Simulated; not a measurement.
## G0W0 on several functionals: ZnIn2S4 (Fd-3m)

Aim: G0W0 for ZnIn2S4 (Fd-3m) on several starting functionals, at one mesh, band count and screening cutoff.

Program: an electronic-structure code. Level of theory: G0W0 on several functionals, plane waves, PAW. Results are calculated unless marked as measured.

This is a report of a sequence of runs, with most program output left out.

In doubt: masses and optical values from hybrid runs of this build are listed as unsure (steps 3, 4), which bears on the screening that GW takes from such a start.

## 1. Starting point

The structure is cubic, space group Fd-3m (No. 227). Conventional cell: a = 10.590 Å, b = 10.590 Å, c = 10.590 Å, α = 90.00°, β = 90.00°, γ = 90.00°. Zn has 4 S at 2.37 Å nearest. Nearest to In lie 6 S at 2.61 Å. Nearest to S lie 1 Zn at 2.37 Å and 3 In at 2.61 Å. Farther neighbours and most contacts between anions are not listed.

Geometry: measured cell, ions relaxed with LDA. The runs that relaxed it are not among those shown.

## 2. G0W0 on LDA

Now the one-shot GW correction: screening in the RPA, then the self-energy of the levels asked for. This step takes hard PAW files.

This step: G0W0 on LDA, plane waves, PAW.

Input file input.yaml:

```yaml
crystal:
  lattice:
    - [0.0, 5.295, 5.295]
    - [5.295, 0.0, 5.295]
    - [5.295, 5.295, 0.0]
  atoms:
    - { symbol: Zn, position: [0.5, 0.5, 0.5] }
    - { symbol: Zn, position: [0.75, 0.75, 0.75] }
    - { symbol: In, position: [0.125, 0.125, 0.125] }
    - { symbol: In, position: [0.625, 0.125, 0.125] }
    - { symbol: In, position: [0.125, 0.125, 0.625] }
    - { symbol: In, position: [0.125, 0.625, 0.125] }
    - { symbol: S, position: [0.3710358026, 0.3710358026, 0.3710358026] }
    - { symbol: S, position: [0.3631074078, 0.8789641974, 0.8789641974] }
    - { symbol: S, position: [0.3710358026, 0.3710358026, 0.8868925922] }
    - { symbol: S, position: [0.8789641974, 0.3631074078, 0.8789641974] }
    - { symbol: S, position: [0.8868925922, 0.3710358026, 0.3710358026] }
    - { symbol: S, position: [0.8789641974, 0.8789641974, 0.8789641974] }
    - { symbol: S, position: [0.3710358026, 0.8868925922, 0.3710358026] }
    - { symbol: S, position: [0.8789641974, 0.8789641974, 0.3631074078] }
kpoints:
  mp_grid: { grid: [4, 4, 4] }
hamiltonian:
  xc: lda
  pseudopotentials: { kind: paw, source: dft }
scf:
  occupations: { method: fixed }
gw:
  n_empty_bands: 1494
  ecut_chi: 170.0
  qp_bands: [v4, c4]
  qp_kpoints: band_edges
  screening: { model: contour_deformation }
```

Started as:

```bash
$ dft run input.yaml --threads 16 --pin off --max-ram 82944MiB --backend cuda --events-out ev --progress --plain --runs-dir out --devices 1 --max-vram 78GiB
```

Wall time 92 s (1 × NVIDIA GB200 (shared by 2 runs) with 16 threads of Arm Neoverse V2, shared host); peak memory 8.3 GiB.

Numbers from this step:

```
bands summed                                 : 1580
RPA ε∞ on this mesh (eigenvalues)            : 7.858, 7.858, 7.858
plane waves in the screening matrix          : 1459
q-points in the mesh                         : 64
G0W0 gap on the mesh                         : 2.192 eV
k of the valence top                         : 0, 0.25, -0.25
k of the conduction bottom                   : 0, 0, 0
starting gap on the mesh                     : 1.113 eV
Z at the valence top                         : 0.7465
Z at the conduction bottom                   : 0.7899
least direct G0W0 gap on the computed points : 2.308 eV
```

The gap on the mesh goes from 1.11 eV to 2.19 eV, a correction of +1.08 eV. Between the two edge states, bare exchange in place of the xc potential would open the gap by 6.79 eV, and correlation takes back 5.72 eV.

## 3. G0W0 on HSE06

One-shot GW remembers its start. Another functional's orbitals and levels show by how much.

This step: G0W0 on HSE06, plane waves, PAW.

input.yaml, as its differences from that of step 2:

```diff
@@ -23,3 +23,3 @@
 hamiltonian:
-  xc: lda
+  xc: hse06
   pseudopotentials: { kind: paw, source: dft }
```

Wall time 5.9 min (1 × NVIDIA GB200 (shared by 2 runs) with 16 threads); peak memory 10 GiB; 14 min of CPU time.

This step gave:

- bands summed: 1580
- RPA ε∞ on this mesh (eigenvalues): 5.387, 5.387, 5.387
- plane waves in the screening matrix: 1459
- q-points in the mesh: 64
- G0W0 gap on the mesh: 2.844 eV
- k of the valence top: 0, 0.25, -0.25
- k of the conduction bottom: 0, 0, 0
- starting gap on the mesh: 2.471 eV
- Z at the valence top: 0.7835
- Z at the conduction bottom: 0.8199
- least direct G0W0 gap on the computed points: 2.969 eV

Against the run with 4×4×4 mesh, 1494 empty bands, screening to 170 eV, hard PAW files on LDA, the gap moves by +0.65 eV, while the start moved by +1.36 eV.

## 4. G0W0 on PBE0

This step: G0W0 on PBE0, plane waves, PAW.

input.yaml, as its differences from that of step 3:

```diff
@@ -23,3 +23,3 @@
 hamiltonian:
-  xc: hse06
+  xc: pbe0
   pseudopotentials: { kind: paw, source: dft }
```

Wall time 5.9 min (1 × NVIDIA GB200 (shared by 2 runs) with 16 threads); peak memory 10 GiB; 14 min of CPU time.

Numbers from this step:

```yaml
bands_summed: 1580
rpa_eps_infinity_on_this_mesh_eigenvalues: 4.930, 4.930, 4.930
plane_waves_in_the_screening_matrix: 1459
g0w0_gap_on_the_mesh: 3.022 eV
k_of_the_valence_top: 0, 0.25, -0.25
k_of_the_conduction_bottom: 0, 0, 0
starting_gap_on_the_mesh: 3.121 eV
least_direct_g0w0_gap_on_the_computed_points: 3.151 eV
```

Against the run with 4×4×4 mesh, 1494 empty bands, screening to 170 eV, hard PAW files on HSE06, the gap moves by +0.18 eV, while the start moved by +0.65 eV.

## 5. Side by side

All on the 4×4×4 mesh with 1494 empty bands and screening to 170 eV. Times are wall times on 1 × NVIDIA GB200 (shared by 2 runs) with 16 threads of Arm Neoverse V2, shared host, good to a factor of about two.

```
start  starting gap (eV)  shift (eV)  G0W0 gap (eV)  RPA ε∞ (harmonic mean)  Z (valence, conduction)     time
  LDA               1.11       +1.08           2.19                    7.86               0.75, 0.79     92 s
HSE06               2.47       +0.37           2.84                    5.39               0.78, 0.82  5.9 min
 PBE0               3.12       −0.10           3.02                    4.93               0.80, 0.83  5.9 min
```

The parts of the quasiparticle energy at the two band edges (eV; QP = start + Σx + Σc − Vxc):

```csv
run,edge,start,Σx,Σc,Vxc,Z,QP
LDA,valence top,7.46,-19.45,1.92,-16.97,0.75,6.90
LDA,conduction bottom,8.57,-11.58,-3.79,-15.89,0.79,9.09
HSE06,valence top,7.07,-19.35,1.79,-17.22,0.78,6.73
HSE06,conduction bottom,9.54,-10.76,-3.81,-14.61,0.82,9.57
PBE0,valence top,6.70,-19.37,1.70,-17.60,0.80,6.63
PBE0,conduction bottom,9.82,-10.75,-3.75,-14.33,0.83,9.65
```

For a hybrid start, Vxc holds its share of exact exchange.

## 6. What came out

```yaml
g0w0_lda: 2.19 eV (start 1.11 eV)
g0w0_hse06: 2.84 eV (start 2.47 eV)
g0w0_pbe0: 3.02 eV (start 3.12 eV)
known_limits: not at the basis limit; no spin-orbit coupling
```

What this shows: The starting gaps span 2.01 eV and the G0W0 gaps 0.83 eV. Between LDA and PBE0, 0.83 eV of the 2.01 eV survives, 41 %. PBE0 screens less than LDA (ε∞ 4.93 against 7.86). Of the 0.83 eV by which its G0W0 gap is higher, the correlation part gives +0.26 eV, and exchange with the one-particle terms, which follow the orbitals, +0.57 eV. On PBE0 the correction is negative: that start lies above its own G0W0 value. The smallest correction, −0.10 eV, is on PBE0, the start nearest to reproducing itself. Bands and cutoff are finite, so the gap is not at the basis limit. The miss can reach some tenths of an eV and take either sign; the mesh is an error of its own. The many-body steps are scalar-relativistic: spin-orbit coupling is not in them.

[Paths, hosts, dates, memory and timing lines, banners, echoed tables and standing remarks are left out of the program output.]

[Logs are printed without paths, hosts, clocks, repeated set-up lines and the standing remarks that a program may print on its own settings, such as how far it seeks lower states.]

[Runs of the session that timed out or met a known fault of the program may be left out.]

[Cells called generated may have been cut or substituted from an entry of the Crystallography Open Database or the Materials Project.]

[Hosts, paths, dates, database ids (printed as entryN), source tags and the programs' standing remarks are cut or masked in the printed files.]
